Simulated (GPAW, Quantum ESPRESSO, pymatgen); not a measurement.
# Beryllium: relaxed cells against the measured structure, part 2 of 2

The experiment: a structure determination of Beryllium (Acta Crystallographica, Section B 40 169 1984; from the Crystallography Open Database) gives coordinates of symmetry P6_3/mmc and, in the standard setting, a = 2.2853 Å, c = 3.5842 Å; the temperature isn't stated. Of 2 other database entries left by a screen for date, conditions and known doubts (one for each paper, copies merged, outliers from papers on other subjects dropped), 2 agree within 0.3 % on the edges; their volumes differ by +0.1 to +0.1 %. The database also has entries of this formula in P2_12_12, which weren't examined. The calculations give a static lattice, without the thermal and zero-point expansion that the measured cell holds, so a cell somewhat smaller than measured can be the better one. The base settings aren't converged: a higher cutoff moves the PBE volume by +0.4 %. The base settings aren't converged: a denser mesh moves the PBE edges by up to 0.24 %. How near does each level of theory come, and at what cost?

Plane-wave DFT relaxations.

So far, conv a (Å): step 2 (PBE, the base run (Quantum ESPRESSO, GBRV 1.5 ultrasoft)) 2.27; step 3 (PBEsol GBRV ultrasoft, pseudo files Be …) 2.26; step 4 (vdW-DF-cx) 2.29.

## 6. rVV10

Level of this step: DFT, rVV10, plane waves, GBRV 1.5 ultrasoft potentials, scalar-relativistic, no spin, cell and ions relaxed at zero pressure, no thermal or zero-point expansion (Quantum ESPRESSO).

rVV10 joins a stiff exchange to a nonlocal correlation term; it runs on the PBE potentials.

The input, pw.in:

```
&control
  calculation = 'vc-relax'
  pseudo_dir = './'
  outdir = './tmp'
  disk_io = 'none'
  tstress = .true.
  tprnfor = .true.
  forc_conv_thr = 3.89e-04
  etot_conv_thr = 1.0e-4
  nstep = 60
/
&system
  ibrav = 0
  nat = 2
  ntyp = 1
  ecutwfc = 40
  ecutrho = 240
  occupations = 'smearing'
  smearing = 'fd'
  degauss = 0.00367
  input_dft = 'rvv10'
/
&electrons
  conv_thr = 1.0e-08
  mixing_beta = 0.4
  electron_maxstep = 120
/
&ions
/
&cell
  press_conv_thr = 0.15
/
ATOMIC_SPECIES
  Be 9.012 be_pbe_v1.4.uspp.F.UPF
CELL_PARAMETERS angstrom
  2.28530000 0.00000000 0.00000000
  -1.14265000 1.97912786 0.00000000
  0.00000000 0.00000000 3.58420000
ATOMIC_POSITIONS crystal
  Be 0.33333333 0.66666667 0.25000000
  Be 0.66666667 0.33333333 0.75000000
K_POINTS automatic
  16 16 9 0 0 0
```

Started as:

```sh
> OMP_NUM_THREADS=1 mpirun -n 4 pw.x -nk 4 -in pw.in > pw.x.log
```

The program printed:

```text
[banner, memory and clock lines left out]
Program PWSCF v.7.5 starts

          URL

     IMPORTANT: XC functional enforced from input :
     Exchange-correlation= RVV10
                           (   1   4  13   4  26   0   0)
     Any further DFT definition will be discarded
     Please, verify this is what you really want

     Message from routine setup:
     using ibrav=0 with symmetry is DISCOURAGED, use correct ibrav instead

     G-vector sticks info
[...]
Total force =     0.000000     Total SCF correction =     0.000000

     Computing stress (Cartesian axis) and pressure

          total   stress  (Ry/bohr**3)                   (kbar)     P=       -1.85
[...]
0.00000000  -0.00001313   0.00000000            0.00       -1.93        0.00
  -0.00000000   0.00000000  -0.00001153           -0.00        0.00       -1.70

     Message from routine punch:
     Nothing written, as per user request (disk_io='none')

     [... timings left out ...]
[key lines of the parts left out:]
!    total energy              =     -56.62568331 Ry
the Fermi energy is     8.7533 ev
convergence has been achieved in   6 iterations
```

The job ended after 11 s (4 MPI ranks of Arm Neoverse V1, shared host; peak memory 0.23 GiB; 45 s of CPU time).

Conventional cell: a = 2.2567 Å (-1.25 %), c = 3.5505 Å (-0.94 %); volume 7.829 Å³ an atom.

rVV10: volume error -3.4 %, against -2.3 % for PBE; the edges move by 0.42 % at most.

## 7. rev-vdW-DF2

rev-vdW-DF2 pairs the second vdW-DF kernel with a softer exchange; it runs on the PBE potentials.

Changes to pw.in since step 6:

```diff
@@ -20,3 +20,3 @@
   degauss = 0.00367
-  input_dft = 'rvv10'
+  input_dft = 'vdw-df2-b86r'
 /
```

The program printed:

```text
[banner, memory and clock lines left out]
Program PWSCF v.7.5 starts

          URL

     IMPORTANT: XC functional enforced from input :
     Exchange-correlation= VDW-DF2-B86R
                           (   1   4  26   0   2   0   0)
     Any further DFT definition will be discarded
     Please, verify this is what you really want

     Message from routine setup:
     using ibrav=0 with symmetry is DISCOURAGED, use correct ibrav instead

[...]
0.00000000  -0.00000000  -0.00000800            0.00       -0.00       -1.18

     Message from routine punch:
     Nothing written, as per user request (disk_io='none')

     [... timings left out ...]
Note: The following floating-point exceptions are signalling: IEEE_UNDERFLOW_FLAG
Note: The following floating-point exceptions are signalling: IEEE_UNDERFLOW_FLAG
Note: The following floating-point exceptions are signalling: IEEE_UNDERFLOW_FLAG
Note: The following floating-point exceptions are signalling: IEEE_UNDERFLOW_FLAG
[key lines of the parts left out:]
!    total energy              =     -56.46881267 Ry
the Fermi energy is     8.6627 ev
convergence has been achieved in   6 iterations
```

The job ended after 25 s (4 MPI ranks; peak memory 0.27 GiB).

Conventional cell: a = 2.2678 Å (-0.77 %), c = 3.5566 Å (-0.77 %); volume 7.920 Å³ an atom.

rev-vdW-DF2: volume error -2.3 %, against -2.3 % for PBE; the edges move by 0.07 % at most.

## 8. PBE (GPAW)

PBE is run once more in GPAW, as an independent check.

An ASE script drives it: GPAW 26.7.0, plane waves to 700 eV, k-mesh 16×16×9, Fermi–Dirac 0.05 eV, symmetry fixed, BFGS on atoms and cell to 0.01 eV/Å.

Started as:

```sh
> OMP_NUM_THREADS=1 mpirun -n 4 gpaw python run.py > run.log
```

The program printed:

```text
Step     Time          Energy          fmax
BFGS:    0 --:--:--       -7.408809        0.073358
BFGS:    1 --:--:--       -7.409007        0.064257
BFGS:    2 --:--:--       -7.409596        0.006567
converged: True
cell: [  2.27603   2.27603   3.57103  90.       90.      120.     ]
pressure (GPa): 0.013
```

Conventional cell: a = 2.2760 Å (-0.41 %), c = 3.5710 Å (-0.37 %); volume 8.010 Å³ an atom.

PBE (GPAW): volume error -1.2 %, against -2.3 % for PBE; the edges move by 0.43 % at most; the base run's own cutoff isn't converged, which accounts for part at most of it.

## 9. PBE-D3(BJ)

A dispersion term is added to PBE, to see how much it pulls the cell in.

Changes to pw.in since step 7:

```diff
@@ -20,3 +20,5 @@
   degauss = 0.00367
-  input_dft = 'vdw-df2-b86r'
+  vdw_corr = 'dft-d3'
+  dftd3_version = 4
+  dftd3_threebody = .false.
 /
```

Started as:

```sh
> OMP_NUM_THREADS=1 mpirun -n 4 pw.x -nk 4 -in pw.in > pw.x.log
```

The program printed:

```text
[banner, memory and clock lines left out]
Program PWSCF v.7.5 starts

          URL

     Message from routine setup:
     using ibrav=0 with symmetry is DISCOURAGED, use correct ibrav instead

     G-vector sticks info

     bravais-lattice index     =            0
     lattice parameter (alat)  =       4.3186  a.u.
     unit-cell volume          =     109.3971 (a.u.)^3
     number of atoms/cell      =            2
[...]
-0.00000000  -0.00000000  -0.00002467           -0.00       -0.00       -3.63

     Message from routine punch:
     Nothing written, as per user request (disk_io='none')

     [... timings left out ...]
Note: The following floating-point exceptions are signalling: IEEE_UNDERFLOW_FLAG
Note: The following floating-point exceptions are signalling: IEEE_UNDERFLOW_FLAG
Note: The following floating-point exceptions are signalling: IEEE_UNDERFLOW_FLAG
Note: The following floating-point exceptions are signalling: IEEE_UNDERFLOW_FLAG
[key lines of the parts left out:]
!    total energy              =     -56.54659657 Ry
the Fermi energy is     9.2708 ev
convergence has been achieved in   6 iterations
```

Elapsed: 9.2 s, on 4 MPI ranks; peak memory 0.24 GiB; 37 s of CPU time.

Conventional cell: a = 2.2198 Å (-2.87 %), c = 3.4953 Å (-2.48 %); volume 7.458 Å³ an atom.

The last calculation, on a fresh basis, leaves -0.38 GPa. That residue limits the comparison, and a cutoff test may show a larger error.

PBE-D3(BJ): volume error -8.0 %, against -2.3 % for PBE; the edges move by 2.05 % at most.

## 10. All runs together

```csv
run,Δa (%),Δc (%),c/a,ΔV (%),wall time
PBE,-0.83,-0.70,1.5705,-2.3,8.2 s
PBEsol,-1.17,-0.94,1.5721,-3.2,8.3 s
vdW-DF-cx,+0.04,+0.02,1.5682,+0.1,22 s
rVV10,-1.25,-0.94,1.5733,-3.4,11 s
rev-vdW-DF2,-0.77,-0.77,1.5683,-2.3,25 s
PBE (GPAW),-0.41,-0.37,1.5690,-
PBE-D3(BJ),-2.87,-2.48,1.5746,-8.0,9.2 s
```

The measured c/a is 1.5684. Quantum ESPRESSO times are on 4 MPI ranks of Arm Neoverse V1, shared host.

## 11. Results

| Quantity | Value |
| --- | --- |
| measured volume | 8.105 Å³ an atom |
| range over the levels shown, base settings | -8.0 to +0.1 % |
| a, vdW-DF-cx | 2.2861 Å (measured 2.2853 Å) |
| c, vdW-DF-cx | 3.5850 Å (measured 3.5842 Å) |

What this shows: Among the levels shown here at base settings, second runs of a level in another program or with other potentials apart, nearest the measured volume is vdW-DF-cx (+0.1 %) and furthest PBE-D3(BJ) (-8.0 %). Thermal and zero-point motion add to the measured volume, from a few tenths of a percent in stiff or open networks to a few percent in soft salts, soft metals and crystals of the lightest elements, and a static lattice lacks it, so the fair target lies somewhat below the measured value, by an amount that wasn't calculated. The order among levels that lie close together is therefore not settled, and convergence was looked at for the base level at most. Dispersion changes the volume by -5.6 points in PBE-D3(BJ). PBE (GPAW) lands +1.2 points from the PBE run in Quantum ESPRESSO (single edges by up to 0.4 %); the base run's own cutoff isn't converged, which accounts for part at most of it. A further PBE run with a higher cutoff moved an edge by 0.13 % and the volume by +0.4 %, so the base settings aren't converged to better than that, and agreement or rank within it isn't safe. Among the Quantum ESPRESSO levels shown, wall times run from 8.2 s (PBE) to 25 s (rev-vdW-DF2); they depend on the number of relaxation steps and on a shared host as well as on the functional. The series held 11 more runs that this account leaves out, of which 2 used unsound settings on purpose. Further levels at base settings are among them, so «nearest», «furthest» and the ranges hold for the levels shown alone.

[Logs are printed without paths, hosts, clocks, repeated set-up lines and the standing remarks that a program may print on its own settings, such as how far it seeks lower states.]

[Hosts, paths, dates, database ids (printed as entryN), source tags and the programs' standing remarks are cut or masked in the printed files.]

[Quantum ESPRESSO's closing line is left out.]
